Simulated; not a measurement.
**SiC (P6_3mc): Si_C (site 1), q = −1**

Wanted: the geometry of Si_C (site 1) at charge −1 in SiC (P6_3mc), and the states that it brings. We take a cell of 108 host atoms with 1 C taken out and 1 Si put in.

Method: plane-wave PAW DFT, r2SCAN; relaxation and single points of a defect supercell at fixed charge in a uniform background.

### 1. The structure

The cell holds 108 atoms: 55 Si and 53 C. Its edges and angles: a = 9.236 Å, b = 9.236 Å, c = 15.108 Å, α = 90.0°, β = 90.0°, γ = 120.0°. It derives from SiC (space group P6_3mc). Nearest the centre at fractional (0.556, 0.444, 0.542): Si59 at 0.00 Å, Si89 at 1.89 Å, Si53 at 1.89 Å, Si101 at 1.89 Å, Si51 at 1.89 Å, C23 at 3.08 Å, C47 at 3.08 Å, C11 at 3.08 Å. The cell carries charge −1.

Known beforehand: the electronic dielectric constant, (7.09, 7.09, 7.35), and the static one, (10.43, 10.43, 10.95), computed on the host (DFPT, PBEsol, on the r2SCAN cell), and a cell off the functional's own equilibrium shifts the ionic part.

The cell's shortest repeat is 9.2 Å.

Spin is on, and the cell's moment is fixed at 1 μB.

### 2. Relaxation, r2SCAN

Random displacements of about 0.05 Å break the site symmetry at the start, so that the relaxation can reach a distorted minimum if there is one. Forces are taken at one point at (¼, ¼, ¼). The cell holds 1 electron more than the neutral one, with a uniform background that keeps it neutral on the whole. The electron count is odd, so at least one spin is unpaired; this run locks the moment at 1 μB.

Input file qm1_M1.relax/input.yaml:

```yaml
crystal:
  lattice:
    - [9.23599493, 0.0, 0.0]
    - [-4.61799746, 7.99860624, 0.0]
    - [0.0, 0.0, 15.1078644]
  atoms:
    - { symbol: Si, position: [0.11111111, 0.22222222, 0.8329854] }
    - { symbol: Si, position: [0.22222222, 0.11111111, 0.3329854] }
    - { symbol: Si, position: [0.22222222, 0.11111111, 0.66650102] }
[... 1 atom line left out ...]
    - { symbol: Si, position: [0.0, 0.0, 0.49972248] }
[... 3 atom lines left out ...]
    - { symbol: C, position: [0.11111111, 0.22222222, 0.70799668] }
[... 1 atom line left out ...]
    - { symbol: C, position: [0.22222222, 0.11111111, 0.54152848] }
[... 2 atom lines left out ...]
    - { symbol: Si, position: [0.22222222, 0.44444444, 0.3329854] }
    - { symbol: Si, position: [0.22222222, 0.44444444, 0.66650102] }
[... 1 atom line left out ...]
    - { symbol: Si, position: [0.0, 0.33333333, 0.49972248] }
[... 5 atom lines left out ...]
    - { symbol: C, position: [0.22222222, 0.44444444, 0.54152848] }
[... 5 atom lines left out ...]
    - { symbol: Si, position: [0.0, 0.66666667, 0.49972248] }
[... 2 atom lines left out ...]
    - { symbol: C, position: [0.0, 0.66666667, 0.37436694] }
[... 4 atom lines left out ...]
    - { symbol: Si, position: [0.44444444, 0.22222222, 0.8329854] }
    - { symbol: Si, position: [0.55555556, 0.11111111, 0.3329854] }
    - { symbol: Si, position: [0.55555556, 0.11111111, 0.66650102] }
[... 1 atom line left out ...]
    - { symbol: Si, position: [0.33333333, 0.0, 0.49972248] }
[... 2 atom lines left out ...]
    - { symbol: C, position: [0.33333333, 0.0, 0.37436694] }
    - { symbol: C, position: [0.44444444, 0.22222222, 0.70799668] }
[... 1 atom line left out ...]
    - { symbol: C, position: [0.55555556, 0.11111111, 0.54152848] }
[... 1 atom line left out ...]
    - { symbol: Si, position: [0.44444444, 0.55555556, 0.8329854] }
    - { symbol: Si, position: [0.55555556, 0.44444444, 0.3329854] }
    - { symbol: Si, position: [0.55555556, 0.44444444, 0.66650102] }
[... 1 atom line left out ...]
    - { symbol: Si, position: [0.33333333, 0.33333333, 0.49972248] }
[... 2 atom lines left out ...]
    - { symbol: C, position: [0.33333333, 0.33333333, 0.37436694] }
    - { symbol: C, position: [0.44444444, 0.55555556, 0.70799668] }
[... 1 atom line left out ...]
    - { symbol: Si, position: [0.55555556, 0.44444444, 0.54152848] }
[... 2 atom lines left out ...]
    - { symbol: Si, position: [0.55555556, 0.77777778, 0.3329854] }
    - { symbol: Si, position: [0.55555556, 0.77777778, 0.66650102] }
[... 1 atom line left out ...]
    - { symbol: Si, position: [0.33333333, 0.66666667, 0.49972248] }
[... 2 atom lines left out ...]
    - { symbol: C, position: [0.33333333, 0.66666667, 0.37436694] }
[... 2 atom lines left out ...]
    - { symbol: C, position: [0.55555556, 0.77777778, 0.54152848] }
[... 5 atom lines left out ...]
    - { symbol: Si, position: [0.66666667, 0.0, 0.49972248] }
[... 3 atom lines left out ...]
    - { symbol: C, position: [0.77777778, 0.22222222, 0.70799668] }
[... 3 atom lines left out ...]
    - { symbol: Si, position: [0.77777778, 0.55555556, 0.8329854] }
    - { symbol: Si, position: [0.88888889, 0.44444444, 0.3329854] }
    - { symbol: Si, position: [0.88888889, 0.44444444, 0.66650102] }
[... 1 atom line left out ...]
    - { symbol: Si, position: [0.66666667, 0.33333333, 0.49972248] }
[... 2 atom lines left out ...]
    - { symbol: C, position: [0.66666667, 0.33333333, 0.37436694] }
    - { symbol: C, position: [0.77777778, 0.55555556, 0.70799668] }
[... 1 atom line left out ...]
    - { symbol: C, position: [0.88888889, 0.44444444, 0.54152848] }
[... 2 atom lines left out ...]
    - { symbol: Si, position: [0.88888889, 0.77777778, 0.3329854] }
    - { symbol: Si, position: [0.88888889, 0.77777778, 0.66650102] }
[... 1 atom line left out ...]
    - { symbol: Si, position: [0.66666667, 0.66666667, 0.49972248] }
[... 2 atom lines left out ...]
    - { symbol: C, position: [0.66666667, 0.66666667, 0.37436694] }
    - { symbol: C, position: [0.77777778, 0.88888889, 0.70799668] }
[... 1 atom line left out ...]
    - { symbol: C, position: [0.88888889, 0.77777778, 0.54152848] }
    - { symbol: C, position: [0.77777778, 0.88888889, 0.04152848] }
  host:
    repeats: [3, 3, 1]
    atoms:
      - { symbol: Si, position: [0.33333333, 0.66666667, 0.8329854] }
      - { symbol: Si, position: [0.66666667, 0.33333333, 0.3329854] }
      # ... 10 more atoms of the perfect host
total_charge: -1
basis:
  ecutwfc: 500
  xc_grid: 2
hamiltonian:
  xc: r2scan
  pseudopotentials: { kind: paw, paw: { folder: soft_1 } }
kpoints:
  mp_grid: { grid: [1, 1, 1], shift: [0.25, 0.25, 0.25] }
magnetization:
  spin_polarized: true
  initial_magnetization: 1
  spin_locking: { lock_magnetization: hard }
scf:
  occupations: { method: fixed }
  max_iter: 100
output:
  forces: true
  charged_corrections:
    epsilon: [7.09, 7.09, 7.35]
    static_epsilon: [10.43, 10.43, 10.95]
    defect_position: [0.555556, 0.444444, 0.541528]
relax:
  f_tol: 0.02
  max_steps: 80
  random_displacement: { amplitude: 0.05, seed: 5894 }
checkpoint:
  write: "../qm1_M1.relax.run"
  compress: false
  write_wavefunctions: true
  write_every: 100000
```

Started as:

```bash
$ dft run input.yaml --threads 8 --pin off --max-ram 15073MiB --backend cpu --events-out ev --progress --plain --runs-dir out
```

Numbers of over 12 decimals in the logs are rounded to 6 here.

Output:

```text
[... repeated set-up lines and file paths are left out, and long positions are rounded to six places ...]
Warning: This run holds its total moment fixed (magnetization.spin_locking.lock_magnetization: hard) and mixes its density by anderson or broyden (scf.mixing.algorithm, typed or taken by auto). [...]
Engine: dft, aarch64-unknown-linux-gnu
Pseudopotentials: kind: paw
Pseudopotential: Si, paw, valence charge 4, recommended cutoff 500 eV (meta_gga), soft_1/Si.paw
Pseudopotential: C, paw, valence charge 4, recommended cutoff 500 eV (meta_gga), soft_1/C.paw
Functional definition: r2SCAN
  parameter k0 = 0.174
  parameter k1 = 0.065
  parameter a1 = 4.9479
  exchange = r2scan_x(k0 = k0, k1 = k1, a1 = a1)
  correlation = r2scan_c
Crystal: 108 atoms, lattice volume = 1116.095 Å³
Basis set: ecut = 500 eV, 28399 PW (Γ), exchange–correlation on 144×144×240 points (8 copies of the dense FFT grid, shifted against one another)
Bands: 325, of which v1, the nominal top of the filled ones, is band 217 counted from 1 (216 counted from 0)
Symmetry: 1 space group operations
k-points: 1
Non-local potential: Si, projectors of the file, l = 0: 2, l = 1: 2, l = 2: 1
Non-local potential: C, projectors of the file, l = 0: 2, l = 1: 2, l = 2: 1
PAW form: soft (Blöchl's): semilocal exchange-correlation on the pseudo side does not see the compensation charge
PAW frozen core: Si, regenerated for the run's functional (the file was generated under x = pbe(κ = 0.804, μ = 0.219515), c = pbe(β = 0.066725))
PAW frozen core: C, regenerated for the run's functional (the file was generated under x = pbe(κ = 0.804, μ = 0.219515), c = pbe(β = 0.066725))
PAW one-centre angular grid: Si, 302 points (default); XC on 160 Gauss nodes
PAW one-centre angular grid: C, 302 points (default); XC on 219 of its mesh's 2255 points in the sphere
Initial density: superposition of atomic densities (chi_scale 0.1, normalization cell)
Starting moments: Σ|m| = 1 μB on 108 of 108 sites
Initial wavefunctions: pseudopotential atomic-orbital guess
Functional: x = r2scan, c = r2scan; τ floored in thin density (d = 2e-4 eV/Å³)
SCF iter   1: F=—  HF=-48568.534153 eV  |F-HF|=—  |Δ(HF+E_count)|=         —  Δρ=7.12e-2 (↑7.08e-2 ↓7.12e-2)  dr2=2.78e2  dr2_τ=7.32e0  dr2_m=1.41e-2  M=1.000 μB ∫|m|=1.003 μB  β_m=1.20  ethr=3.10e-3  ⟨swp⟩=5.0  Hψ=2232  notcnv=0  defer=210
preconditioner: auto → Resta (q_TF=auto, 2.330 Å⁻¹)  ε∞=3.9  [insulator: Δε(μ)=0.208 eV  Ē_g=13.699 eV  n_scr=244 (ndim 8)  ℏωp=23.1 eV  f_vac=0.000  ε∞_Penn≈3.9]
spin=Collinear: Resta preconditioning applied to the charge; magnetization (m = ρ↑ − ρ↓) channel mixes plain (no charge-response kernel on spin).
SCF iter   2: F=—  HF=-48514.449999 eV  |F-HF|=—  |Δ(HF+E_count)|=    5.41e1  Δρ=4.15e-2 (↑4.14e-2 ↓4.15e-2)  dr2=9.12e1  dr2_τ=3.77e-1  dr2_m=5.81e-4  M=1.000 μB ∫|m|=1.121 μB  β_m=1.20  ethr=3.10e-3  ⟨swp⟩=3.0  Hψ=1111  notcnv=0  defer=212  κ⁻¹=1.0e0(r=1)
SCF iter   3: F=—  HF=-48497.655075 eV  |F-HF|=—  |Δ(HF+E_count)|=    1.68e1  Δρ=1.57e-2 (↑1.57e-2 ↓1.57e-2)  dr2=7.75e0  dr2_τ=3.44e-2  dr2_m=1.31e-3  M=1.000 μB ∫|m|=1.209 μB  β_m=1.20  ethr=3.10e-3  ⟨swp⟩=3.0  Hψ=1000  notcnv=0  defer=210  κ⁻¹=6.3e-2(r=2)
SCF iter   4: F=—  HF=-48498.364324 eV  |F-HF|=—  |Δ(HF+E_count)|=   7.09e-1  Δρ=1.03e-2 (↑1.03e-2 ↓1.03e-2)  dr2=2.77e0  dr2_τ=1.45e-2  dr2_m=1.12e-4  M=1.000 μB ∫|m|=1.172 μB  β_m=1.20  ethr=1.79e-3  ⟨swp⟩=3.0  Hψ=925  notcnv=0  defer=213  κ⁻¹=3.7e-3(r=3)
SCF iter   5: F=—  HF=-48498.805199 eV  |F-HF|=—  |Δ(HF+E_count)|=   4.41e-1  Δρ=1.35e-3 (↑1.35e-3 ↓1.21e-3)  dr2=1.20e-1  dr2_τ=8.05e-4  dr2_m=1.41e-3  M=1.000 μB ∫|m|=1.138 μB  β_m=1.20  ethr=6.41e-4  ⟨swp⟩=2.5  Hψ=827  notcnv=0  defer=213  κ⁻¹=1.4e-4(r=4)
SCF iter   6: F=—  HF=-48498.804570 eV  |F-HF|=—  |Δ(HF+E_count)|=   6.29e-4  Δρ=9.86e-4 (↑9.86e-4 ↓9.45e-4)  dr2=6.19e-2  dr2_τ=2.59e-4  dr2_m=2.25e-4  M=1.000 μB ∫|m|=1.140 μB  β_m=1.20  ethr=2.76e-5  ⟨swp⟩=2.5  Hψ=448  notcnv=0  defer=213  κ⁻¹=5.8e-5(r=5)
SCF iter   7: F=—  HF=-48498.806793 eV  |F-HF|=—  |Δ(HF+E_count)|=   2.22e-3  Δρ=4.22e-4 (↑4.22e-4 ↓3.94e-4)  dr2=1.68e-2  dr2_τ=3.44e-5  dr2_m=2.30e-4  M=1.000 μB ∫|m|=1.159 μB  β_m=1.20  ethr=1.43e-5  ⟨swp⟩=4.0  Hψ=781  notcnv=0  defer=213  κ⁻¹=3.7e-6(r=6)
SCF iter   8: F=—  HF=-48498.807017 eV  |F-HF|=—  |Δ(HF+E_count)|=   2.24e-4  Δρ=3.02e-4 (↑2.82e-4 ↓3.02e-4)  dr2=2.94e-3  dr2_τ=1.83e-5  dr2_m=2.42e-5  M=1.000 μB ∫|m|=1.153 μB  β_m=1.20  ethr=3.89e-6  ⟨swp⟩=2.5  Hψ=775  notcnv=0  defer=213  κ⁻¹=3.4e-6(r=7)
SCF iter   9: F=—  HF=-48498.807291 eV  |F-HF|=—  |Δ(HF+E_count)|=   2.74e-4  Δρ=9.50e-5 (↑9.50e-5 ↓8.86e-5)  dr2=3.12e-4  dr2_τ=1.66e-6  dr2_m=4.64e-6  M=1.000 μB ∫|m|=1.152 μB  β_m=1.20  ethr=6.79e-7  ⟨swp⟩=2.0  Hψ=981  notcnv=0  defer=213  κ⁻¹=6.2e-7(r=8)
SCF iter  10: F=—  HF=-48498.807401 eV  |F-HF|=—  |Δ(HF+E_count)|=   1.10e-4  Δρ=3.40e-5 (↑3.40e-5 ↓3.28e-5)  dr2=5.81e-5  dr2_τ=8.59e-7  dr2_m=7.66e-7  M=1.000 μB ∫|m|=1.150 μB  β_m=1.20  ethr=7.21e-8  ⟨swp⟩=2.0  Hψ=875  notcnv=0  defer=213  κ⁻¹=6.0e-7(r=8)
SCF iter  11: F=—  HF=-48498.807394 eV  |F-HF|=—  |Δ(HF+E_count)|=   6.89e-6  Δρ=1.38e-5 (↑1.38e-5 ↓1.37e-5)  dr2=1.20e-5  dr2_τ=4.32e-8  dr2_m=2.48e-7  M=1.000 μB ∫|m|=1.150 μB  β_m=1.20  ethr=1.34e-8  ⟨swp⟩=2.0  Hψ=809  notcnv=0  defer=213  κ⁻¹=2.3e-6(r=8)
SCF iter  12: F=-48498.807394 eV  HF=-48498.807394 eV  |F-HF|=4.44e-7  |Δ(HF+E_count)|=   2.81e-7  Δρ=8.23e-6 (↑8.23e-6 ↓8.05e-6)  dr2=2.30e-6  dr2_τ=1.18e-8  dr2_m=1.08e-8  M=1.000 μB ∫|m|=1.150 μB  ethr=2.31e-9  ⟨swp⟩=3.5  Hψ=1501  notcnv=0
SCF 1 converged in 12 iterations: F = -48498.807394 eV  dr2 = 2.30e-6
  greatest PAW one-centre occupation: 0.780 electrons in one spin orbital (limit 2), on the Si atom at site 58 (counted from 0), in its partial waves of l = 0
relax step   1: F+E_penalty+E_count = -48498.80739400 eV  Δ(F+E_penalty+E_count) = +0.000e0 eV  max|allowed force component| = 1.270e1 eV/Å  Δτ_max = 0.0000 Å  (12 SCF iters, dr2 threshold 1.00e-5 eV, accepted)
[... the SCF cycles and remarks between the steps are left out from here to the last step ...]
relax step   2: F+E_penalty+E_count = -48505.32778712 eV  Δ(F+E_penalty+E_count) = -6.520e0 eV  max|allowed force component| = 2.676e0 eV/Å  Δτ_max = 0.1960 Å  (9 SCF iters, dr2 threshold 1.00e-4 eV, accepted)
relax step   3: F+E_penalty+E_count = -48506.92530077 eV  Δ(F+E_penalty+E_count) = -1.598e0 eV  max|allowed force component| = 6.136e-1 eV/Å  Δτ_max = 0.1372 Å  (9 SCF iters, dr2 threshold 1.00e-4 eV, accepted)
relax step   4: F+E_penalty+E_count = -48506.97865655 eV  Δ(F+E_penalty+E_count) = -5.336e-2 eV  max|allowed force component| = 1.333e-1 eV/Å  Δτ_max = 0.0320 Å  (8 SCF iters, dr2 threshold 2.35e-5 eV, accepted)
relax step   5: F+E_penalty+E_count = -48506.97958929 eV  Δ(F+E_penalty+E_count) = -9.327e-4 eV  max|allowed force component| = 8.090e-2 eV/Å  Δτ_max = 0.0152 Å  (9 SCF iters, dr2 threshold 1.11e-6 eV, accepted)
relax step   6: F+E_penalty+E_count = -48506.98345629 eV  Δ(F+E_penalty+E_count) = -3.867e-3 eV  max|allowed force component| = 1.022e-2 eV/Å  Δτ_max = 0.0080 Å  (8 SCF iters, dr2 threshold 4.09e-7 eV, accepted)
iter 1 solved again at ethr=2.24e-11 eV; its pass at ethr=3.10e-3 eV (dr2=9.69e-8 eV) is discarded
SCF iter   1: F=—  HF=-48506.983456 eV  |F-HF|=—  |Δ(HF+E_count)|=         —  Δρ=1.18e-6 (↑1.14e-6 ↓1.18e-6)  dr2=9.71e-8  dr2_τ=2.58e-10  dr2_m=1.70e-9  M=1.000 μB ∫|m|=1.148 μB  β_m=1.20  ethr=2.24e-11  ⟨swp⟩=1.0  Hψ=1464  notcnv=0  defer=208
SCF iter   2: F=-48506.983456 eV  HF=-48506.983456 eV  |F-HF|=1.35e-9  |Δ(HF+E_count)|=   1.53e-8  Δρ=8.18e-7 (↑7.96e-7 ↓8.18e-7)  dr2=3.38e-8  dr2_τ=1.22e-10  dr2_m=1.12e-10  M=1.000 μB ∫|m|=1.148 μB  ethr=2.24e-11  ⟨swp⟩=2.0  Hψ=1539  notcnv=0
SCF 7 converged in 2 iterations: F = -48506.983456 eV  dr2 = 3.38e-8
relax step   7: F+E_penalty+E_count = -48506.98345633 eV  Δ(F+E_penalty+E_count) = -4.588e-8 eV  max|allowed force component| = 1.022e-2 eV/Å  Δτ_max = 0.0000 Å  (2 SCF iters, accepted)
NSCF: frozen V_eff on 1 k-points
the band table was solved once a step of the walk had ended and its energy, with any forces and stress, was formed, with the checks that follow a solve (3509 applications of the Hamiltonian). They found nothing against the state; [...]
iter 1 solved again at ethr=7.76e-12 eV; its pass at ethr=3.10e-3 eV (dr2=3.36e-8 eV) is discarded
SCF iter   1: F=—  HF=-48506.983456 eV  |F-HF|=—  |Δ(HF+E_count)|=         —  Δρ=8.17e-7 (↑7.96e-7 ↓8.17e-7)  dr2=3.36e-8  dr2_τ=1.23e-10  dr2_m=1.12e-10  M=1.000 μB ∫|m|=1.148 μB  β_m=1.20  ethr=7.76e-12  ⟨swp⟩=1.0  Hψ=1806  notcnv=0
SCF iter   2: F=-48506.983456 eV  HF=-48506.983456 eV  |F-HF|=1.00e-8  |Δ(HF+E_count)|=   7.26e-9  Δρ=6.09e-7 (↑6.01e-7 ↓6.09e-7)  dr2=1.05e-8  dr2_τ=6.61e-11  dr2_m=2.44e-11  M=1.000 μB ∫|m|=1.148 μB  ethr=7.76e-12  ⟨swp⟩=3.0  Hψ=1118  notcnv=0
SCF 8 converged in 2 iterations: F = -48506.983456 eV  dr2 = 1.05e-8
NSCF: frozen V_eff on 1 k-points
the band table was solved once a step of the walk had ended and its energy, with any forces and stress, was formed, with the checks that follow a solve (2117 applications of the Hamiltonian). They found nothing against the state; [...]
SCF converged after 2 iterations
Stability not checked: this state was not tested for a lower state beside it, because the mixer in use, unlike msr1, does not test its closes by its own steps (another_mixer; see scf.mixing.algorithm and scf.lower_state_search)
Magnetization: 1.0000 μB (217.0000 up, 216.0000 down)
Absolute magnetization: 1.1524 μB (∫|ρ↑−ρ↓|, with the PAW one-centre terms)
Spin contamination: 0.0009 ħ² per cell (⟨S²⟩ above its minimum at these occupations)
Per-site moments (μB) at R_I (Å): [(0.00184978, 0.776611), (0.00166753, 0.770450), (0.00393825, 0.776600), [... 105 left out ...]
Free energy (F): -48506.983456 eV
Harris-Foulkes:  -48506.983456 eV  (|F-HF|=1.00e-8)
Internal energy: -48506.983456 eV  (E = F + TS)
E sigma→0 (E₀):  -48506.983456 eV
Fermi energy:    12.172522 (↑ 12.172522, ↓ 9.725645) eV
--- Per-component energies (eV) ---
  E_band       = 1408.863098
  E_kinetic    = 7206.931981
  E_local      = -5089.975121  (includes V_loc(G=0)·N_el)
  E_nonlocal   = 2392.471837
  E_hartree    = 1741.817716
  E_xc         = -5505.092643
  E_vxc        = -6378.726963  (∫ρ·V_xc dr)
  E_paw        = -33894.544430  (= ΣΔE_a)
  E_vpaw       = -501.675196  (= ΣTr[D̂ρ^β])
  E_aug_tail   = 0.000814  (compensation charges beyond the density's cutoff)
  E_vtau       = 296.200357  (kinetic-family band-sum trace: ∫τ·v_τ [+ j·A + Jᵃ·Aᵃ] dr)
  E_ewald      = -15353.076774
  E_core_change = -5.516836  (= ΣΔE_core)
  E_smearing   = -0.000000  (= −TS)
  E_closure    = -0.000000  (closes the sum)
  E_deformation_potential = -18.196918  (in the stress; not in F)
  Σ components = -48506.983456   (vs F -48506.983456, Δ=0.00e0)
--- Forces (eV/Å), atoms counted from 1 ---
  atom   1  Si     0.00620150    -0.00012888    -0.00256491
  atom   2  Si    -0.00269042     0.00283275     0.00178292
  [... 8 atoms left out ...]
  atom  11  C     -0.00100860     0.00054090    -0.00002258
  [... 11 atoms left out ...]
  atom  23  C     -0.00099940     0.00141306    -0.00327597
  [... 23 atoms left out ...]
  atom  47  C      0.00185358    -0.00044249    -0.00276494
  [... 3 atoms left out ...]
  atom  51  Si    -0.00138757     0.00150033     0.00141745
  [... 1 atom left out ...]
  atom  53  Si    -0.00950126    -0.00325441    -0.00015947
  [... 5 atoms left out ...]
  atom  59  Si     0.00699536     0.00239365     0.00579006
  [... 11 atoms left out ...]
  atom  71  C     -0.00375184    -0.00086489    -0.00255212
  [... 17 atoms left out ...]
  atom  89  Si    -0.00359057     0.00195456     0.00093376
  [... 11 atoms left out ...]
  atom 101  Si     0.00156428     0.00668264     0.00050900
  [... 5 atoms left out ...]
  atom 107  C      0.00053625     0.00425012     0.00033592
  [... 1 atom left out ...]
  max |Σ_I F_I| component: 4.83e-2 eV/Å
--- Charged-cell corrections in eV (Makov–Payne, q = -1.000 e, ε = [10.430, 10.430, 10.950]) ---
  F (periodic)     = -48506.983456  (uncorrected; the corrections below are reported, never added to it)
  E_corr1          = +0.166523  (monopole, q²α_M/2ε̄L, of the cell on which ε is isotropic)
  F Makov-Payne    = -48506.816934  (F + E_corr1; no measured alignment; for a localised charge, not one spread in a band: unchecked)
  no potential alignment in this run, which stands beside a crystal: run the host's input off dft write-host-input, and read the two finished runs by dft place-levels (neither reads a slab, a wire or a sheet, whose cell leaves a vacuum)
--- Band table (eV) ---
  k-point 0 ↑: bands = ["-6.4256", "-6.1456", "-5.9559", "-5.9124", [... 317 left out ...] "18.1862", "18.2025", "18.2205", "18.2482"]
  k-point 0 ↓: bands = ["-6.4099", "-6.1293", "-5.9411", "-5.8967", [... 317 left out ...] "18.2074", "18.2189", "18.2407", "18.2663"]
--- Relaxed structure (7 steps of the walk, 7 accepted, 0 SCFs on fresh bases) ---
  F+E_penalty+E_count = -48506.98345633 eV   max|allowed force component| = 1.022e-2 eV/Å
  atoms:
    - { symbol: Si, position: [0.113288, 0.221377, 0.832928] }
    - { symbol: Si, position: [0.220659, 0.110824, 0.330674] }
    [... 8 atoms left out ...]
    - { symbol: C, position: [0.217936, 0.106127, 0.541974] }
    [... 11 atoms left out ...]
    - { symbol: C, position: [0.217844, 0.445231, 0.541784] }
    [... 23 atoms left out ...]
    - { symbol: C, position: [0.554872, 0.105804, 0.541688] }
    [... 3 atoms left out ...]
    - { symbol: Si, position: [0.556852, 0.444211, 0.685805] }
    [... 1 atom left out ...]
    - { symbol: Si, position: [0.305353, 0.319622, 0.493715] }
    [... 5 atoms left out ...]
    - { symbol: Si, position: [0.555678, 0.445222, 0.543617] }
    [... 11 atoms left out ...]
    - { symbol: C, position: [0.555653, 0.783081, 0.541808] }
    [... 17 atoms left out ...]
    - { symbol: Si, position: [0.680348, 0.320057, 0.493731] }
    [... 11 atoms left out ...]
    - { symbol: Si, position: [0.681332, 0.695601, 0.493725] }
    [... 5 atoms left out ...]
    - { symbol: C, position: [0.894817, 0.782958, 0.541957] }
    [... 1 atom left out ...]
```

It took 4.6 min on 8 threads of Arm Neoverse V1, shared host; peak memory 5.4 GiB.

[end of part 1 of 2]

[Logs are printed without paths, hosts, clocks, repeated set-up lines and the standing remarks that a program may print on its own settings, such as how far it seeks lower states.]

[Hosts, paths, dates, database ids (printed as entryN), source tags and the programs' standing remarks are cut or masked in the printed files.]

[A defect's name tells the site on which it was built; relaxed atoms can leave that site.]

[For some hosts the program warned that the k-mesh of the response run may be too coarse for force constants and the static dielectric constant; such warnings are not shown here.]
